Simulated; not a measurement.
# Be_Sr in SrO (Fm-3m): charge-transition levels and formation energies

Wanted: the transition levels of a substitutional impurity in SrO (Fm-3m), from a cell of 54 host atoms with 1 Sr taken out and 1 Be put in.

Calculated with an electronic-structure code; place-levels on r2SCAN runs: charge-transition levels and formation energies with image-charge correction and potential alignment at the atomic sites; PAW set soft_1.

## 1. The starting structure

The cell holds 54 atoms: 26 Sr, 27 O and 1 Be. Its edges and angles: a = 10.947 Å, b = 10.947 Å, c = 10.947 Å, α = 60.0°, β = 60.0°, γ = 60.0°. It derives from SrO (space group Fm-3m). Nearest the centre at fractional (0.500, 0.500, 0.500): Be27 at 0.00 Å, O30 at 2.58 Å, O36 at 2.58 Å, O52 at 2.58 Å, O48 at 2.58 Å, O46 at 2.58 Å, O34 at 2.58 Å, Sr11 at 3.65 Å.

Structure file:

```xyz
54
Lattice="0.0000 7.7404 7.7404 7.7404 0.0000 7.7404 7.7404 7.7404 0.0000" Properties=species:S:1:pos:R:3 pbc="T T T"
Sr    2.5801    2.5801    2.5801
O     0.0000    0.0000    0.0000
Sr    5.1603    5.1603    2.5801
O     2.5801    2.5801    0.0000
Sr    7.7404    7.7404    2.5801
O     5.1603    5.1603    0.0000
Sr    5.1603    2.5801    5.1603
O     2.5801    0.0000    2.5801
Sr    7.7404    5.1603    5.1603
O     5.1603    2.5801    2.5801
Sr   10.3205    7.7404    5.1603
O     7.7404    5.1603    2.5801
Sr    7.7404    2.5801    7.7404
O     5.1603    0.0000    5.1603
Sr   10.3205    5.1603    7.7404
O     7.7404    2.5801    5.1603
Sr   12.9007    7.7404    7.7404
O    10.3205    5.1603    5.1603
Sr    2.5801    5.1603    5.1603
O     0.0000    2.5801    2.5801
Sr    5.1603    7.7404    5.1603
O     2.5801    5.1603    2.5801
Sr    7.7404   10.3205    5.1603
O     5.1603    7.7404    2.5801
Sr    5.1603    5.1603    7.7404
O     2.5801    2.5801    5.1603
Be    7.7404    7.7404    7.7404
O     5.1603    5.1603    5.1603
Sr   10.3205   10.3205    7.7404
O     7.7404    7.7404    5.1603
Sr    7.7404    5.1603   10.3205
O     5.1603    2.5801    7.7404
Sr   10.3205    7.7404   10.3205
O     7.7404    5.1603    7.7404
Sr   12.9007   10.3205   10.3205
O    10.3205    7.7404    7.7404
Sr    2.5801    7.7404    7.7404
O     0.0000    5.1603    5.1603
Sr    5.1603   10.3205    7.7404
O     2.5801    7.7404    5.1603
Sr    7.7404   12.9007    7.7404
O     5.1603   10.3205    5.1603
Sr    5.1603    7.7404   10.3205
O     2.5801    5.1603    7.7404
Sr    7.7404   10.3205   10.3205
O     5.1603    7.7404    7.7404
Sr   10.3205   12.9007   10.3205
O     7.7404   10.3205    7.7404
Sr    7.7404    7.7404   12.9007
O     5.1603    5.1603   10.3205
Sr   10.3205   10.3205   12.9007
O     7.7404    7.7404   10.3205
Sr   12.9007   12.9007   12.9007
O    10.3205   10.3205   10.3205
```

Screening for the image-charge correction: ε∞ = 3.86, ε0 = 21.43, computed on the host (DFPT, PBEsol, on the r2SCAN cell), and a cell off the functional's own equilibrium shifts the ionic part.

The cell's shortest repeat is 10.9 Å.

## 2. Charge states

A transition level is the Fermi level at which two charge states cost the same, so each charge needs its own total energy, at its own relaxed structure.

Random displacements of about 0.05 Å break the site symmetry at the start, so that the relaxation can reach a distorted minimum if there is one. Forces are taken at one point at (¼, ¼, ¼). The cell holds 1 electron more than the neutral one, with a uniform background that keeps it neutral on the whole. The electron count is odd, so at least one spin is unpaired; this run locks the moment at 1 μB.

The sampling was tested on the host first: at the k-points planned (1x1x1 shifted 0.25 0.25 0.25) its energy lies 0.003 eV an atom from the dense-mesh value, under the bound of 0.02 eV set for this test; that bounds the host's error, not the defect's.

One of the inputs; charge, spin and start change from state to state.

Contents of qm1_M1.relax/input.yaml:

```yaml
crystal:
  lattice:
    - [0.0, 2.58013597, 2.58013597]
    - [2.58013597, 0.0, 2.58013597]
    - [2.58013597, 2.58013597, 0.0]
  atoms:
    - { symbol: Sr, position: [0.5, 0.5, 0.5] }
    - { symbol: O, position: [0.0, 0.0, 0.0] }
  supercell: [3, 3, 3]
  defects: [{ substitution: { at: 26, symbol: Be } }]
total_charge: -1
basis:
  ecutwfc: 500
  xc_grid: 2
hamiltonian:
  xc: r2scan
  pseudopotentials: { kind: paw, paw: { folder: soft_1 } }
kpoints:
  mp_grid: { grid: [1, 1, 1], shift: [0.25, 0.25, 0.25] }
magnetization:
  spin_polarized: true
  initial_magnetization: 1
  spin_locking: { lock_magnetization: hard }
scf:
  occupations: { method: fixed }
  max_iter: 80
output:
  forces: true
  charged_corrections: { epsilon: 3.86, static_epsilon: 21.43 }
relax:
  f_tol: 0.02
  max_steps: 80
  random_displacement: { amplitude: 0.05, seed: 9895 }
checkpoint:
  write: "../qm1_M1.relax.run"
  compress: false
  write_wavefunctions: true
  write_every: 100000
```

On the command line:

```sh
$ dft run input.yaml --threads 4 --pin off --max-ram 15073MiB --backend cpu --events-out ev --progress --plain --runs-dir out
```

Defect states can disperse in a cell of this size, so the energy is taken again at a 2×2×2 shifted mesh, on the relaxed structure.

The run of this state that the levels use, under r2SCAN:

Contents of qm1_M1.point/input.yaml:

```yaml
crystal:
  checkpoint: "../qm1_M1.relax.run"
  host: checkpoint
total_charge: -1
basis:
  ecutwfc: 500
  xc_grid: 2
hamiltonian:
  xc: r2scan
  pseudopotentials: { kind: paw, paw: { folder: soft_1 } }
kpoints:
  mp_grid: { grid: [2, 2, 2], shift: [0.5, 0.5, 0.5] }
magnetization:
  spin_polarized: true
  initial_magnetization: 1
  spin_locking: { lock_magnetization: hard }
scf:
  occupations: { method: fermi_dirac, width: 0.01 }
  max_iter: 80
output:
  forces: true
  eigenvalues: true
  charged_corrections:
    epsilon: 3.86
    static_epsilon: 21.43
    defect_position: [0.5, 0.5, 0.5]
  eigenstates: { localisation: true }
  populations: true
  efg: {}
  band_densities: [{ bands: [v1, v1] }, { bands: [c1, c1] }]
  write_density: true
  write_potential: true
  volumetric_format: npy
  elf: true
checkpoint:
  read: "../qm1_M1.relax.run"
  write: "../qm1_M1.point.run"
  compress: false
  write_wavefunctions: false
  write_every: 100000
```

Relaxations under r2SCAN at one point at (¼, ¼, ¼); times on 4 threads of Arm Neoverse V1, shared host:

```tsv
charge	moment (μB)	occupations	outcome	steps	largest displacement against the far atoms (Å)	time
−1	1	fixed	converged	14	0.99	11 min
0	0	fixed	converged	12	1.15	3.9 min
+1	1	fixed	converged	13	1.14	17 min
```

Single points under r2SCAN at a 2×2×2 shifted mesh; times on 4 threads of Arm Neoverse V1, shared host:

```tsv
charge	moment (μB)	occupations	outcome	time
−1	1	fermi-dirac	converged	6.7 min
0	0	fermi-dirac	converged	2.5 min
+1	1	fermi-dirac	converged	7.2 min
```

Distances (Å) from Be27 to the nearest atoms after relaxation with r2SCAN:

```tsv
charge	moment (μB)	1.	2.	3.	4.	5.	6.
−1	1	O 1.59	O 1.59	Sr 2.86	O 3.01	O 3.02	Sr 3.26
0	0	O 1.63	O 1.63	O 1.63	Sr 2.89	Sr 2.89	Sr 2.89
+1	1	O 1.63	O 1.63	O 1.63	Sr 2.89	Sr 2.89	Sr 2.89
```

## 3. place-levels, r2SCAN

A charged cell interacts with its images and the background, and its potential has another zero than the host's. place-levels removes the first by a point-charge model, screened by the static dielectric constant since the ions have relaxed around the charge, and the second by comparing potentials at atoms far from the defect.

The host is a run of the defect-free crystal in the same cutoffs, grids and k-points, so that basis and sampling errors cancel in part in the differences. Its band edges come from a run of the primitive cell that searches the zone for them. Chemical potentials are energies per atom of Sr (fcc) and Be (hcp), run with the same functional and cutoff.

Contents of levels.point.yaml:

```yaml
host:
  run: host.point.run
  levels_from: { run: edges.point.run }
states: [qm1_M1.point.run, q0.point.run, qp1_M1.point.run]
geometry_from:
  qm1_M1.point.run: qm1_M1.relax.run
  q0.point.run: q0.relax.run
  qp1_M1.point.run: qp1_M1.relax.run
chemical_potentials:
  Sr:
    energy: -3555.131429
    dataset: "<sha256 of the dataset>"
  Be:
    energy: -93.340556
    dataset: "<sha256 of the dataset>"
epsilon: 3.86
static_epsilon: 21.43
vertical:
  - { from: qm1_M1.point.run, to: qm1_M1.point_neutral.run }
  - { from: qp1_M1.point.run, to: qp1_M1.point_neutral.run }
```

On the command line:

```sh
$ dft place-levels levels.point.yaml -- --threads 4 --pin off --max-ram 15073MiB
```

Numbers of over 12 decimals in the logs are rounded to 6 here.

The program printed:

```text
[... repeated set-up lines and file paths are left out, and long positions are rounded to six places ...]
(+1/0) 0.000 eV above the valence edge (-0.077 eV without the band-filling correction), 3.799 eV under the conduction edge
(0/-1) 4.628 eV above the valence edge (+4.775 eV without the band-filling correction), in the conduction band
formation energy of charge +1: +2.262 eV with the Fermi level at the valence edge
formation energy of charge 0: +2.262 eV with the Fermi level at the valence edge
formation energy of charge -1: +6.890 eV with the Fermi level at the valence edge
vertical -1 to 0: no energy, since no alignment is typed
  the change from vertical[0].from (qm1_M1.point.run) to vertical[0].to (qm1_M1.point_neutral.run): by its potential at epsilon 3.86 it stands at 0.490 0.499 0.499, with an rms radius of about 1.5 Å (1.0 0.8 0.8 Å across the planes of the cell's vectors); [...]
vertical +1 to 0: no energy, since no alignment is typed
  the change from vertical[1].from (qp1_M1.point.run) to vertical[1].to (qp1_M1.point_neutral.run): by its potential at epsilon 3.86 it stands at 0.294 0.623 0.626, with an rms radius of about 4.3 Å (1.8 2.8 2.8 Å across the planes of the cell's vectors); [...]
  edges by r2scan of host.levels_from (edges.point.run), its mesh sampled to repeats of 32.84 Å (the valence edge +0.086 eV and the conduction edge -0.223 eV from those of the host's own run), gap 3.799 eV; the host is sampled to repeats of 21.89 Å
  the defect's cells are sampled to repeats of 21.89 Å, like sampling
  charge +1: -107974.3328 eV with its correction of -0.258 eV, at epsilon 21.43, aligned at sites: -0.3572 eV, mean over 21 atomic sites at or beyond 5.47 Å from the defect at [0.5000, 0.5000, 0.5000], with +0.000000 for the charge's moments and without [...]
  states[2] (qp1_M1.point.run): levels filled in part (TS 0.009 eV): its energy is of no whole electron's
  charge 0: +0.000 eV for its dipole among its images, +0.183 omitted
  charge -1: -107954.6038 eV with its correction of +0.425 eV, at epsilon 21.43, aligned at sites: -0.3256 eV, mean over 21 atomic sites at or beyond 5.47 Å from the defect at [0.5000, 0.5000, 0.5000], with -0.000000 for the charge's moments and without [...]
  of states[2] (qp1_M1.point.run): it parts from the run at its places by a charge that spreads by about 2.8 Å along one vector (1.5 Å or more is wide), by its potential at epsilon 3.86, taken for that of held ions (one typed too small widens it), where the [...]
  of states[1] (q0.point.run): its alignment with the host at atomic sites is doubtful: the cell is too small to show whether the defect's potential has decayed: take a larger one; [...]
  of states[0] (qm1_M1.point.run): a band-filling correction moves a carrier to the host's band edge, which changes its energy by -0.146 eV; [...]
  of vertical[0].from (qm1_M1.point.run): stability_check_not_made
  vertical[1].from (qp1_M1.point.run): levels filled in part (TS 0.009 eV): its energy is of no whole electron's
  of vertical[1].from (qp1_M1.point.run): stability_check_not_made; [...]
```

It took 0.43 s on 4 threads of Arm Neoverse V1, shared host.

Under r2SCAN the gap is 3.80 eV, (+1/0) 0.00 (with band filling), (0/−1) 4.63 (outside the gap) (with band filling) eV.

Levels between the charges placed, in eV above the valence top:

```tsv
	gap (eV)	(+1/0)	(0/−1)
r2SCAN	3.80	0.00	4.63
```

Corrections by state:

```tsv
charge	moment (μB)	image terms and alignment (eV)	band filling (eV)	ε used	over the lowest of its charge, as the program ranks them, band filling apart (eV)
+1	1.0	-0.258	-0.077	21.43	0.000
0	0.0	0.000	-	-	0.000
−1	1.0	0.425	-0.146	21.43	0.000
```

The charged structures listed were also run neutral, and place-levels reads from each pair, by the potential or the spins, how wide the charge is by which they differ; that can be the carrier of either run.

```tsv
charge	rms radius (Å)	spread where it is widest against the cell (Å)	wide from (Å)	reading
+1	4.3	2.80	1.55	wide
−1	1.5	1.03	1.55	narrow
```

The neutral runs of these pairs need not share the spin of the lowest neutral state, and very wide values only mean spread over the cell.

From the program's caveats on the states, each cut to its opening words:

- charge +1 (1 μB): it parts from the run at its places by a charge that spreads by about 2.8 Å along one vector (1.5 Å or more is wide), by its potential at epsilon 3.86, taken [...]
- charge +1 (1 μB): a band-filling correction moves a carrier to the host's band edge, which changes its energy by -0.077 eV
- charge +1 (1 μB), 0, −1 (1 μB): its alignment with the host at atomic sites is doubtful: the cell is too small to show whether the defect's potential has decayed: take a larger one
- charge +1 (1 μB): the far atoms show a dipole or second moment of the defect's charge, for which the correction takes or leaves out 0.164 eV: further moments aren't read, and [...]
- charge +1 (1 μB), −1 (1 μB): flagged: stability check not made
- charge 0: the far atoms show a dipole or second moment of the defect's charge, for which the correction takes or leaves out 0.183 eV: further moments aren't read, and [...]
- charge −1 (1 μB): a band-filling correction moves a carrier to the host's band edge, which changes its energy by -0.146 eV
- charge −1 (1 μB): the far atoms show a dipole or second moment of the defect's charge, for which the correction takes or leaves out 0.129 eV: further moments aren't read, and [...]

The host's formation energy from the elements is -2.976 eV per atom; it sets how far the chemical potentials can move.

Formation energies (eV), O-rich (Δμ(O) = 0.00 eV, Δμ(Sr) = -5.95 eV, Δμ(Be) = 0.00 eV):

```tsv
charge	Fermi level at the valence top	at the conduction bottom
+1	-3.69	0.11
0	-3.69	-3.69
−1	0.94	-2.86
```

Formation energies (eV), Sr-rich (Δμ(Sr) = 0.00 eV, Δμ(O) = -5.95 eV, Δμ(Be) = 0.00 eV):

```tsv
charge	Fermi level at the valence top	at the conduction bottom
+1	2.26	6.06
0	2.26	2.26
−1	6.89	3.09
```

## 4. Effect of the sampling

The relaxations' own energies give the levels at their sampling, for comparison.

Contents of levels.relax_mesh.yaml:

```yaml
host:
  run: host.relax.run
  levels_from: { run: edges.relax.run }
states: [qm1_M1.relax.run, q0.relax.run, qp1_M1.relax.run]
chemical_potentials:
  Sr:
    energy: -3555.131429
    dataset: "<sha256 of the dataset>"
  Be:
    energy: -93.340556
    dataset: "<sha256 of the dataset>"
```

On the command line:

```sh
$ dft place-levels levels.relax_mesh.yaml -- --threads 4 --pin off --max-ram 15073MiB
```

The program printed:

```text
[...]
formation energy of charge +1: +2.235 eV with the Fermi level at the valence edge
formation energy of charge 0: +2.235 eV with the Fermi level at the valence edge
formation energy of charge -1: +6.916 eV with the Fermi level at the valence edge
  edges by r2scan of host.levels_from (edges.relax.run), its mesh sampled to repeats of 32.84 Å (the valence edge +0.075 eV and the conduction edge -0.477 eV from those of the host's own run), gap 3.799 eV; the host is sampled to repeats of 10.95 Å
[... the lines on each state left out ...]
```

The job ended after 0.15 s (4 threads).

Levels between neighbouring charges, in eV above the valence top:

```tsv
	gap (eV)	(+1/0)	(0/−1)
one point at (¼, ¼, ¼)	3.80	0.00	4.68
a 2×2×2 shifted mesh	3.80	0.00	4.63
```

Going from one point at (¼, ¼, ¼) to a 2×2×2 shifted mesh moves formation energies against the elements by up to 0.03 eV; band-filling terms, which differ between samplings, are in these energies.

## 5. Placing the levels, PBEsol

PBEsol on the same structure is run to see how far the result rests on the functional, though not on the errors that semilocal functionals share; the sampling changes too, to one point at (¼, ¼, ¼), so differences hold both changes.

Contents of qm1_M1.pbesol/input.yaml:

```yaml
crystal:
  checkpoint: "../qm1_M1.relax.run"
  host: checkpoint
total_charge: -1
basis:
  ecutwfc: 420
  xc_grid: 2
hamiltonian:
  xc: pbesol
  pseudopotentials: { kind: paw, paw: { folder: soft_1 }, xc_functional: pbe }
kpoints:
  mp_grid: { grid: [1, 1, 1], shift: [0.25, 0.25, 0.25] }
magnetization:
  spin_polarized: true
  initial_magnetization: 1
  spin_locking: { lock_magnetization: hard }
scf:
  occupations: { method: fermi_dirac, width: 0.01 }
  max_iter: 80
output:
  forces: true
  eigenvalues: true
  charged_corrections:
    epsilon: 3.86
    static_epsilon: 21.43
    defect_position: [0.5, 0.5, 0.5]
checkpoint:
  write: "../qm1_M1.pbesol.run"
  compress: false
  write_wavefunctions: false
  write_every: 100000
```

Run time: 61 s. Hardware: 4 threads; peak memory 2.6 GiB.

Contents of levels.pbesol.yaml:

```yaml
host:
  run: host.pbesol.run
states: [qm1_M1.pbesol.run, q0.pbesol.run, qp1_M1.pbesol.run]
geometry_from:
  qm1_M1.pbesol.run: qm1_M1.relax.run
  q0.pbesol.run: q0.relax.run
  qp1_M1.pbesol.run: qp1_M1.relax.run
chemical_potentials:
  Sr:
    energy: -3492.234176
    dataset: "<sha256 of the dataset>"
  Be:
    energy: -90.352564
    dataset: "<sha256 of the dataset>"
```

On the command line:

```sh
$ dft place-levels levels.pbesol.yaml -- --threads 4 --pin off --max-ram 15073MiB
```

The program printed:

```text
[...]
formation energy of charge +1: +2.161 eV with the Fermi level at the valence edge
formation energy of charge 0: +2.161 eV with the Fermi level at the valence edge
formation energy of charge -1: +6.162 eV with the Fermi level at the valence edge
  edges by pbesol, gap 3.197 eV; the host is sampled to repeats of 10.95 Å
[... the lines on each state left out ...]
```

Elapsed: 0.19 s, on 4 threads.

Under PBEsol the gap is 3.20 eV, (+1/0) 0.00 (with band filling), (0/−1) 4.00 (outside the gap) (with band filling) eV.

## 6. Cost and result

Levels between neighbouring charges, in eV above each run's own valence top:

```tsv
	gap (eV)	(+1/0)	(0/−1)	CPU time a state at this stage (restarts are quicker than cold starts)
r2SCAN, 2×2×2 shifted mesh	3.80	0.00	4.63	20 min
PBEsol on r2SCAN structures, (¼, ¼, ¼)	3.20	0.00	4.00	3.4 min
```

## 7. Summary of results

```
gap of the host                                                          : 3.80 eV (r2SCAN)
level (plus 1/0)                                                         : 0.00 eV above the valence top (-0.08 eV above the valence top without the band-filling term)
level (0/minus 1)                                                        : 4.63 eV above the valence top, past the conduction bottom (4.77 eV above the valence top without the band-filling term)
lowest of the charges placed, just above the valence top (0.02 eV)       : 0
lowest of the charges placed, just below the conduction bottom (0.02 eV) : 0
lowest formation energy at mid-gap of the charges run, O-rich            : -3.69 eV
lowest formation energy at mid-gap of the charges run, Sr-rich           : 2.26 eV
```

In words: Of the charges placed (−1, 0 and +1), 0 is the lowest from 0.02 eV above the valence top to 0.02 eV below the conduction bottom, a gap of 3.80 eV. States placed: +1 at 1 μB; 0 at 0 μB; −1 at 1 μB. Other spin states or structures, where not listed, weren't placed. The program finds carriers beyond a band edge of the host and adds a band-filling term at charge −1 (-0.15 eV) and +1 (-0.08 eV); steps to such a charge show no bound level, and a defect level inside a band would be read the same way. At charge −1, 0 and +1 the atom put in ends up to 1.1 Å from its starting place, so the name tells the start alone and the levels can join different sites. Be is taken at its element; compounds, which aren't counted here, bound the chemical potentials and would shift these formation energies. The lowest formation energy (O-rich) is negative across the gap, so the defect would form by itself: these chemical potentials lie beyond what competing compounds allow, or the host is unstable against it. Going from one point at (¼, ¼, ¼) to a 2×2×2 shifted mesh moves formation energies against the elements by up to 0.03 eV; band-filling terms, which differ between samplings, are in these energies. The program doubts the alignment of potentials for at least one state, a sign that the cell is small. What this leaves open: r2SCAN makes the gap too small and tends to spread out bound carriers; where a gas molecule sets a chemical potential or the host's formation energy, its binding is uncorrected; force components of up to 0.13 eV/Å remain in a run at the final settings.

[Logs are printed without paths, hosts, clocks, repeated set-up lines and the standing remarks that a program may print on its own settings, such as how far it seeks lower states.]

[Hosts, paths, dates, database ids (printed as entryN), source tags and the programs' standing remarks are cut or masked in the printed files.]

[Where a table of states has a column of steps, it counts the stored structures, which are thinned; the runs took as many ionic steps or more.]

[A defect's name tells the site on which it was built; relaxed atoms can leave that site.]

[For some hosts the program warned that the k-mesh of the response run may be too coarse for force constants and the static dielectric constant; such warnings are not shown here.]
